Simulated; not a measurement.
```xyz
3
Lattice="0.000 2.479 2.479 2.479 0.000 2.479 2.479 2.479 0.000" Properties=species:S:1:pos:R:3 pbc="T T T" subject="LuH2 (Fm-3m): phonons and vibrational spectra" method="DFT PBEsol, scalar-relativistic, plane waves, PAW; PAW set soft_1" program="unnamed code" settings_of_one_run="cutoff 420 eV, 16×16×16 k-mesh, 4×4×4 q-mesh, Methfessel-Paxton occupations, smearing width 0.2 eV, PAW set soft 1" cost="4 runs, 9.8 min in all on 4 threads of Arm Neoverse V1, shared host (the runs of this entry)" notes="The program’s warnings: eigensolver not converged. With no gap, or one that is small against the smearing, the frequencies hang on the k mesh and the smearing, most of all near Kohn anomalies. The phonon runs are without spin polarisation, although the cell has an odd electron count. Spin-orbit coupling is left out, which can matter for the heavy elements here. The PAW files were made for PBE and serve the other functionals too. A phonon run warned that its eigensolver left some bands unconverged in a pass. These are harmonic frequencies at zero temperature: anharmonic shifts, linewidths and thermal expansion are left out." space_group_after_relaxation_within_0p01_a="Fm-3m" volume_per_atom="10.2 Å³" electronic_character="no gap on this mesh" highest_optical_mode_at_the_zone_centre_no_lo_to_term="1207 cm⁻¹" lowest_optical_zone_centre_mode="997 cm⁻¹" lowest_mode_on_the_q_mesh_acoustic_modes_at_gamma_apart="63.4 cm⁻¹" highest_frequency_on_the_path_or_at_a_solved_wavevector="1207 cm⁻¹" zero_point_energy_per_atom="142 meV" heat_capacity_at_300_k="10.6 J/(mol atoms K)" vibrational_entropy_at_300_k="14.9 J/(mol atoms K)" debye_temperature_second_moment="1667 K" imaginary_modes_on_the_4x4x4_q_mesh="none"
Lu    0.000    0.000    0.000
H     1.239    1.239    1.239
H     3.718    3.718    3.718
```

[Logs are printed without paths, hosts, clocks, repeated set-up lines and the standing remarks that a program may print on its own settings, such as how far it seeks lower states.]

[Hosts, paths, dates, database ids (printed as entryN), source tags and the programs' standing remarks are cut or masked in the printed files.]
